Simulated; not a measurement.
# Magnetic state of Li2CuO2 from several starts, part 2 of 2

Aim: find out whether Li2CuO2 carries moments, and which collinear order costs least.

Plane-wave spin-polarised DFT; first run at PBEsol with U = 6 eV on Cu d; each input names its own settings.

So far, largest site moment (μB): step 2 (run 1 (ferro +)) 0.581; step 3 (start 2: antiferro q=(0,1/2,1/2) +−) 0.585; step 4 (order 3, typed as antiferro q=(1/2,1/2,0) +−) 0.577.

## (5) Order 4, typed as antiferro q=(0,0,1/2) +−

Level of this step: PBEsol with U = 6 eV on Cu d; plane-wave spin-polarised DFT, collinear, PAW, self-consistent single point; PAW set soft_1.

To compare like with like, the orbital state of the lowest run so far is carried over.

The cell is doubled to 10 atoms to hold this order.

This run holds the same structure in another cell (a 7.108 → 3.554 Å, b 6.503 → 3.554 Å, c 5.295 → 10.589 Å, α 103.2 → 102.1°, γ 23.8 → 47.6°).

Input file input.yaml:

```yaml
crystal:
  lattice:
    - [3.251525, -1.434435, 0.0]
    - [3.251525, 1.434435, 0.0]
    - [-2.421142, 0.0, 10.308908]
  atoms:
    - { symbol: Li, position: [0.172008, 0.172008, 0.323308] }
    - { symbol: Li, position: [0.172008, 0.172008, 0.823308] }
    - { symbol: Li, position: [0.827992, 0.827992, 0.176692] }
    - { symbol: Li, position: [0.827992, 0.827992, 0.676692] }
    - { symbol: Cu, position: [0.5, 0.5, 0.0], spin: 1.0 }
    - { symbol: Cu, position: [0.5, 0.5, 0.5], spin: -1.0 }
    - { symbol: O, position: [0.105455, 0.105455, 0.128415] }
    - { symbol: O, position: [0.105455, 0.105455, 0.628415] }
    - { symbol: O, position: [0.894545, 0.894545, 0.371585] }
    - { symbol: O, position: [0.894545, 0.894545, 0.871585] }
magnetization:
  spin_polarized: true
kpoints:
  mp_grid: { grid: [10, 10, 3] }
hamiltonian:
  xc: pbesol
  hubbard:
    occupation_matrices:
      a2_more:
        matrix:
          - [0.9963, 0.0022, 0.0, 0.0045, 0.0]
          - [0.0022, 0.9951, 0.0, -0.0058, 0.0]
          - [0.0, 0.0, 0.9944, 0.0, 0.0012]
          - [0.0045, -0.0058, 0.0, 0.9861, 0.0]
          - [0.0, 0.0, 0.0012, 0.0, 0.9976]
      a2_less:
        matrix:
          - [0.996, 0.0026, 0.0, 0.0053, 0.0]
          - [0.0026, 0.9946, 0.0, -0.0069, 0.0]
          - [0.0, 0.0, 0.5056, 0.0, 0.1404]
          - [0.0053, -0.0069, 0.0, 0.9841, 0.0]
          - [0.0, 0.0, 0.1404, 0.0, 0.958]
    sites:
      - { site: 4, l: d, u_eff: 6.0, starting_ns: [{ spin: up, occupation_matrix: a2_more }, { spin: down, occupation_matrix: a2_less }] }
      - { site: 5, l: d, u_eff: 6.0, starting_ns: [{ spin: up, occupation_matrix: a2_less }, { spin: down, occupation_matrix: a2_more }] }
  pseudopotentials: { kind: paw, paw: { folder: soft_1 }, xc_functional: pbe }
scf:
  occupations: { method: fermi_dirac, width: 0.05 }
  lower_state_search: "off"
checkpoint:
  write: ground.run
  compress: false
  write_wavefunctions: false
  write_every: 100000
```

The run is started by

```sh
dft run input.yaml --threads 4 --pin off --max-ram 8192MiB --backend cpu --events-out ev --progress --plain --runs-dir out
```

Numbers of over 12 decimals in the logs are rounded to 6 here.

Output:

```text
[...]
Crystal: 10 atoms, lattice volume = 96.164 Å³
Basis set: ecut = 420 eV, 1851 PW (Γ)
Bands: 48, of which v1, the nominal top of the filled ones, is band 37 counted from 1 (36 counted from 0)
Symmetry: 4 space group operations
[...]
k-points: 86 of 300
[...]
Starting moments: Σ|m| = 2 μB on 2 of 10 sites
[...]
Free energy (F): -16234.443280 eV
[...]
Internal energy: -16234.443277 eV  (E = F + TS)
E sigma→0 (E₀):  -16234.443279 eV
Entropy (-TS):   -0.000003 eV (-0.000 meV/atom)
Fermi energy:    6.852813 eV
[...]
--- Specified on-site occupations, and those of the state reported ---
  electrons in the specified blocks: 18.8156 specified, 18.8251 found
[...]
Occupation matrices written to <dir>
[key lines of the parts left out:]
SCF converged after 15 iterations
Magnetization: 0.0000 μB (37.0000 up, 37.0000 down)
```

Wall time 8 s (4 threads of Arm Neoverse V2, shared host); peak memory 0.89 GiB.

The run ends antiferromagnetic, with moments up to 0.575 μB, 1.37 meV an atom below the first run in free energy.

## (6) Start 5: antiferro q=(0,1/2,0) +−

The shells start from the occupation matrices of the lowest run so far, in the hope that the orders share one orbital state.

This order needs a doubled cell of 10 atoms.

This run holds the same structure in another cell (b 3.554 → 7.108 Å, c 10.589 → 5.295 Å).

Input file input.yaml:

```yaml
crystal:
  lattice:
    - [3.251525, -1.434435, 0.0]
    - [6.50305, 2.86887, 0.0]
    - [-1.210571, 0.0, 5.154454]
  atoms:
    - { symbol: Li, position: [0.172008, 0.086004, 0.646616] }
    - { symbol: Li, position: [0.172008, 0.586004, 0.646616] }
    - { symbol: Li, position: [0.827992, 0.413996, 0.353384] }
    - { symbol: Li, position: [0.827992, 0.913996, 0.353384] }
    - { symbol: Cu, position: [0.5, 0.25, 0.0], spin: 1.0 }
    - { symbol: Cu, position: [0.5, 0.75, 0.0], spin: -1.0 }
    - { symbol: O, position: [0.105455, 0.0527275, 0.25683] }
    - { symbol: O, position: [0.105455, 0.5527275, 0.25683] }
    - { symbol: O, position: [0.894545, 0.4472725, 0.74317] }
    - { symbol: O, position: [0.894545, 0.9472725, 0.74317] }
magnetization:
  spin_polarized: true
kpoints:
  mp_grid: { grid: [10, 5, 6] }
hamiltonian:
  xc: pbesol
  hubbard:
    occupation_matrices:
      a2_more:
        matrix:
          - [0.9962, 0.0023, 0.0, 0.0046, 0.0]
          - [0.0023, 0.9951, 0.0, -0.0059, 0.0]
          - [0.0, 0.0, 0.9943, 0.0, 0.0013]
          - [0.0046, -0.0059, 0.0, 0.986, 0.0]
          - [0.0, 0.0, 0.0013, 0.0, 0.9975]
      a2_less:
        matrix:
          - [0.996, 0.0026, 0.0, 0.0052, 0.0]
          - [0.0026, 0.9946, 0.0, -0.0068, 0.0]
          - [0.0, 0.0, 0.5063, 0.0, 0.1404]
          - [0.0052, -0.0068, 0.0, 0.9843, 0.0]
          - [0.0, 0.0, 0.1404, 0.0, 0.9579]
    sites:
      - { site: 4, l: d, u_eff: 6.0, starting_ns: [{ spin: up, occupation_matrix: a2_more }, { spin: down, occupation_matrix: a2_less }] }
      - { site: 5, l: d, u_eff: 6.0, starting_ns: [{ spin: up, occupation_matrix: a2_less }, { spin: down, occupation_matrix: a2_more }] }
  pseudopotentials: { kind: paw, paw: { folder: soft_1 }, xc_functional: pbe }
scf:
  occupations: { method: fermi_dirac, width: 0.05 }
  lower_state_search: "off"
checkpoint:
  write: ground.run
  compress: false
  write_wavefunctions: false
  write_every: 100000
```

Output:

```text
[...]
Crystal: 10 atoms, lattice volume = 96.164 Å³
Basis set: ecut = 420 eV, 1869 PW (Γ)
Bands: 48, of which v1, the nominal top of the filled ones, is band 37 counted from 1 (36 counted from 0)
Symmetry: 2 space group operations
[...]
k-points: 152 of 300
[...]
Starting moments: Σ|m| = 2 μB on 2 of 10 sites
[...]
Free energy (F): -16234.405416 eV
[...]
Internal energy: -16234.405412 eV  (E = F + TS)
E sigma→0 (E₀):  -16234.405414 eV
Entropy (-TS):   -0.000004 eV (-0.000 meV/atom)
Fermi energy:    6.702131 eV
[...]
--- Specified on-site occupations, and those of the state reported ---
  electrons in the specified blocks: 18.8164 specified, 18.8097 found
[...]
Occupation matrices written to <dir>
[key lines of the parts left out:]
SCF converged after 16 iterations
Magnetization: 0.0000 μB (37.0000 up, 37.0000 down)
```

The job ended after 13 s (4 threads; peak memory 1.2 GiB).

The run ends antiferromagnetic, with moments up to 0.586 μB, 2.42 meV an atom above the first run in free energy.

## (7) Start 6: antiferro q=(1/2,1/2,0) +−

An open shell under U can end in several orbital states, so this order is run again from the occupation matrices of the lowest run so far.

input.yaml, the sections that differ from step 6:

```yaml
crystal:
  lattice:
    - [6.50305, -2.86887, 0.0]
    - [6.50305, 0.0, 0.0]
    - [-1.210571, 0.0, 5.154454]
  atoms:
    - { symbol: Li, position: [0.0, 0.172008, 0.646616] }
    - { symbol: Li, position: [0.5, 0.172008, 0.646616] }
    - { symbol: Li, position: [0.0, 0.827992, 0.353384] }
    - { symbol: Li, position: [0.5, 0.827992, 0.353384] }
    - { symbol: Cu, position: [0.0, 0.5, 0.0], spin: 1.0 }
    - { symbol: Cu, position: [0.5, 0.5, 0.0], spin: -1.0 }
    - { symbol: O, position: [0.0, 0.105455, 0.25683] }
    - { symbol: O, position: [0.5, 0.105455, 0.25683] }
    - { symbol: O, position: [0.0, 0.894545, 0.74317] }
    - { symbol: O, position: [0.5, 0.894545, 0.74317] }
kpoints:
  mp_grid: { grid: [5, 10, 6] }
# magnetization, hamiltonian, scf, checkpoint: as in step 6
```

Output:

```text
[...]
Crystal: 10 atoms, lattice volume = 96.164 Å³
Basis set: ecut = 420 eV, 1865 PW (Γ)
Bands: 48, of which v1, the nominal top of the filled ones, is band 37 counted from 1 (36 counted from 0)
Symmetry: 4 space group operations
[...]
k-points: 96 of 300
[...]
Starting moments: Σ|m| = 2 μB on 2 of 10 sites
[...]
Free energy (F): -16234.441904 eV
[...]
Internal energy: -16234.441899 eV  (E = F + TS)
E sigma→0 (E₀):  -16234.441902 eV
Entropy (-TS):   -0.000005 eV (-0.000 meV/atom)
Fermi energy:    6.827540 eV
[...]
--- Specified on-site occupations, and those of the state reported ---
  electrons in the specified blocks: 18.8164 specified, 18.8242 found
[...]
Occupation matrices written to <dir>
[key lines of the parts left out:]
SCF converged after 16 iterations
Magnetization: 0.0000 μB (37.0000 up, 37.0000 down)
```

Elapsed: 7.7 s, on 4 threads; peak memory 0.97 GiB.

The run ends antiferromagnetic, with moments up to 0.577 μB, 1.23 meV an atom below the first run in free energy.

It ends on the same state as the earlier run of this order.

## (8) Start 7: ferro +

The same order again, its shells started from the orbital state of the lowest run.

Input file input.yaml:

```yaml
crystal:
  lattice:
    - [3.251525, -1.434435, 0.0]
    - [3.251525, 1.434435, 0.0]
    - [-1.210571, 0.0, 5.154454]
  atoms:
    - { symbol: Li, position: [0.172008, 0.172008, 0.646616] }
    - { symbol: Li, position: [0.827992, 0.827992, 0.353384] }
    - { symbol: Cu, position: [0.5, 0.5, 0.0], spin: 1.0 }
    - { symbol: O, position: [0.105455, 0.105455, 0.25683] }
    - { symbol: O, position: [0.894545, 0.894545, 0.74317] }
magnetization:
  spin_polarized: true
kpoints:
  mp_grid: { grid: [10, 10, 6] }
hamiltonian:
  xc: pbesol
  hubbard:
    occupation_matrices:
      a2_more:
        matrix:
          - [0.9962, 0.0023, 0.0, 0.0046, 0.0]
          - [0.0023, 0.9951, 0.0, -0.0059, 0.0]
          - [0.0, 0.0, 0.9943, 0.0, 0.0013]
          - [0.0046, -0.0059, 0.0, 0.986, 0.0]
          - [0.0, 0.0, 0.0013, 0.0, 0.9975]
      a2_less:
        matrix:
          - [0.996, 0.0026, 0.0, 0.0052, 0.0]
          - [0.0026, 0.9946, 0.0, -0.0068, 0.0]
          - [0.0, 0.0, 0.5063, 0.0, 0.1404]
          - [0.0052, -0.0068, 0.0, 0.9843, 0.0]
          - [0.0, 0.0, 0.1404, 0.0, 0.9579]
    sites:
      - { site: 2, l: d, u_eff: 6.0, starting_ns: [{ spin: up, occupation_matrix: a2_more }, { spin: down, occupation_matrix: a2_less }] }
  pseudopotentials: { kind: paw, paw: { folder: soft_1 }, xc_functional: pbe }
scf:
  occupations: { method: fermi_dirac, width: 0.05 }
  lower_state_search: "off"
checkpoint:
  write: ground.run
  compress: false
  write_wavefunctions: false
  write_every: 100000
```

Output:

```text
[...]
Crystal: 5 atoms, lattice volume = 48.082 Å³
Basis set: ecut = 420 eV, 931 PW (Γ)
Bands: 24, of which v1, the nominal top of the filled ones, is band 19 counted from 1 (18 counted from 0)
Symmetry: 4 space group operations
[...]
k-points: 172 of 600
[...]
Starting moments: Σ|m| = 1 μB on 1 of 5 sites
[...]
Free energy (F): -8117.214813 eV
[...]
Internal energy: -8117.214799 eV  (E = F + TS)
E sigma→0 (E₀):  -8117.214806 eV
Entropy (-TS):   -0.000014 eV (-0.003 meV/atom)
Fermi energy:    6.766038 eV
[...]
--- Specified on-site occupations, and those of the state reported ---
  electrons in the specified blocks: 9.4082 specified, 9.4091 found
[...]
Occupation matrices written to <dir>
[key lines of the parts left out:]
SCF converged after 15 iterations
Magnetization: 1.0000 μB (19.0000 up, 18.0000 down)
```

It took 6.5 s on 4 threads; peak memory 0.61 GiB.

The run ends ferromagnetic, with moments up to 0.581 μB.

It ends on the same state as the earlier run of this order.

## (9) Start 8: antiferro q=(0,1/2,1/2) +−

The same order again, its shells started from the orbital state of the lowest run.

Input file input.yaml:

```yaml
crystal:
  lattice:
    - [3.251525, -1.434435, 0.0]
    - [6.50305, 2.86887, 0.0]
    - [2.040954, 1.434435, 5.154454]
  atoms:
    - { symbol: Li, position: [0.172008, 0.762696, 0.646616] }
    - { symbol: Li, position: [0.172008, 0.262696, 0.646616] }
    - { symbol: Li, position: [0.827992, 0.237304, 0.353384] }
    - { symbol: Li, position: [0.827992, 0.737304, 0.353384] }
    - { symbol: Cu, position: [0.5, 0.25, 0.0], spin: 1.0 }
    - { symbol: Cu, position: [0.5, 0.75, 0.0], spin: -1.0 }
    - { symbol: O, position: [0.105455, 0.9243125, 0.25683] }
    - { symbol: O, position: [0.105455, 0.4243125, 0.25683] }
    - { symbol: O, position: [0.894545, 0.0756875, 0.74317] }
    - { symbol: O, position: [0.894545, 0.5756875, 0.74317] }
magnetization:
  spin_polarized: true
kpoints:
  mp_grid: { grid: [10, 6, 5] }
hamiltonian:
  xc: pbesol
  hubbard:
    occupation_matrices:
      a2_more:
        matrix:
          - [0.9962, 0.0023, 0.0, 0.0046, 0.0]
          - [0.0023, 0.9951, 0.0, -0.0059, 0.0]
          - [0.0, 0.0, 0.9943, 0.0, 0.0013]
          - [0.0046, -0.0059, 0.0, 0.986, 0.0]
          - [0.0, 0.0, 0.0013, 0.0, 0.9975]
      a2_less:
        matrix:
          - [0.996, 0.0026, 0.0, 0.0052, 0.0]
          - [0.0026, 0.9946, 0.0, -0.0068, 0.0]
          - [0.0, 0.0, 0.5063, 0.0, 0.1404]
          - [0.0052, -0.0068, 0.0, 0.9843, 0.0]
          - [0.0, 0.0, 0.1404, 0.0, 0.9579]
    sites:
      - { site: 4, l: d, u_eff: 6.0, starting_ns: [{ spin: up, occupation_matrix: a2_more }, { spin: down, occupation_matrix: a2_less }] }
      - { site: 5, l: d, u_eff: 6.0, starting_ns: [{ spin: up, occupation_matrix: a2_less }, { spin: down, occupation_matrix: a2_more }] }
  pseudopotentials: { kind: paw, paw: { folder: soft_1 }, xc_functional: pbe }
scf:
  occupations: { method: fermi_dirac, width: 0.05 }
  lower_state_search: "off"
checkpoint:
  write: ground.run
  compress: false
  write_wavefunctions: false
  write_every: 100000
```

Output:

```text
[...]
Crystal: 10 atoms, lattice volume = 96.164 Å³
Basis set: ecut = 420 eV, 1873 PW (Γ)
Bands: 48, of which v1, the nominal top of the filled ones, is band 37 counted from 1 (36 counted from 0)
Symmetry: 2 space group operations
[...]
k-points: 152 of 300
[...]
Starting moments: Σ|m| = 2 μB on 2 of 10 sites
[...]
Free energy (F): -16234.408879 eV
[...]
Internal energy: -16234.408877 eV  (E = F + TS)
E sigma→0 (E₀):  -16234.408878 eV
Entropy (-TS):   -0.000002 eV (-0.000 meV/atom)
Fermi energy:    6.716382 eV
[...]
--- Specified on-site occupations, and those of the state reported ---
  electrons in the specified blocks: 18.8164 specified, 18.8114 found
[...]
Occupation matrices written to <dir>
[key lines of the parts left out:]
SCF converged after 15 iterations
Magnetization: 0.0000 μB (37.0000 up, 37.0000 down)
```

It took 12 s on 4 threads; peak memory 1.2 GiB; 48 s of CPU time.

The run ends antiferromagnetic, with moments up to 0.585 μB, 2.07 meV an atom above the first run in free energy.

It ends on the same state as the earlier run of this order.

## (10) The states side by side

Lowest of the starts tried; no proof of the ground state. Ranking, by row:

```tsv
typed order	final state	order kept	energy over the lowest (meV an atom)	energy (meV a magnetic atom)	largest moment (μB)	net moment (μB a cell)	atoms
antiferro q=(0,0,1/2) +-	antiferromagnetic	yes	0	0	0.575	0	10
antiferro q=(1/2,1/2,0) +-	antiferromagnetic	yes	0.138	0.688	0.577	0	10
ferro +	ferromagnetic	yes	1.365	6.827	0.581	1	5
antiferro q=(0,1/2,1/2) +-	antiferromagnetic	yes	3.44	17.2	0.585	0	10
antiferro q=(0,1/2,0) +-	antiferromagnetic	yes	3.786	18.93	0.586	0	10
```

## (11) Against a Heisenberg model

Couplings from a run on the lowest state (constrained moments), the nearest shells, then any above a tenth of the largest J:

```tsv
pair	distance (Å)	mean J (meV)	range within the shell (meV)
Cu–Cu	2.87	3.97	0
Cu–Cu	3.55	-0.0597	0
Cu–Cu	5.29	-0.319	0
Cu–Cu	5.39	-0.0131	0
Cu–Cu	5.73	-0.0880	0
Cu–Cu	5.74	-3.61	0
Cu–Cu	6.02	0.00855	0
Cu–Cu	6.50	9.0e-5	0
Cu–Cu	7.02	-0.534	0
```

With E = −Σ J e·e over ordered pairs, summed pair by pair out to 11.48 Å, the orders cost (meV a magnetic atom):

```tsv
typed order	self-consistent	from the couplings
antiferro q=(0,0,1/2) +-	0.0	0.0
antiferro q=(1/2,1/2,0) +-	0.7	0.7
ferro +	6.8	6.3
antiferro q=(0,1/2,1/2) +-	17.2	17.2
antiferro q=(0,1/2,0) +-	18.9	18.6
```

## (12) Results

- lowest state found: antiferromagnetic (typed antiferro q=(0,0,1/2) +−)
- largest site moment in that state: 0.575 μB
- net moment a cell in that state: 0 μB
- next state: antiferromagnetic, 0.688 meV a magnetic atom higher

What this shows: Of the runs that finished, the antiferromagnetic state from the start «antiferro q=(0,0,1/2) +−» lies lowest, with moments up to 0.575 μB, 0.69 meV a magnetic atom below the next, another antiferromagnetic state. The two lowest states lie so close that the mesh, the functional or spin–orbit coupling could swap them. The moments on Cu change by no more than 2 % between the orders, so they keep their size. A coupling run on the lowest state with moments reads a negative rotation (-13 meV a cell at q = (0.40, -0.40, 0.00) of its cell, a point of a coarse mesh), so another order, collinear or not, may lie lower; for orders in the ranking the self-consistent energies outweigh this reading. The couplings rank the orders as the self-consistent runs do; the largest miss is 0.478 meV, on an order at 6.83 meV.

To bear in mind: Only 5 distinct collinear end states were compared; further patterns, canted and longer-period orders are not in the ranking. The cell is a computed entry of a database, at its computed volume; whether it is the phase that this substance takes at low temperature was not checked, so the results belong to this structure alone. The program's own search for lower states was off in the run that this rests on.

[Logs and program files are shortened in this print: banners, set-up blocks, solver, clock and traceback lines can be left out without a mark of their own.]

[Logs are printed without paths, hosts, clocks, repeated set-up lines and the standing remarks that a program may print on its own settings, such as how far it seeks lower states.]

[Hosts, paths, dates, database ids (printed as entryN), source tags and the programs' standing remarks are cut or masked in the printed files.]

[Where a cell is said to come from a database of computed structures, the database is the Materials Project.]
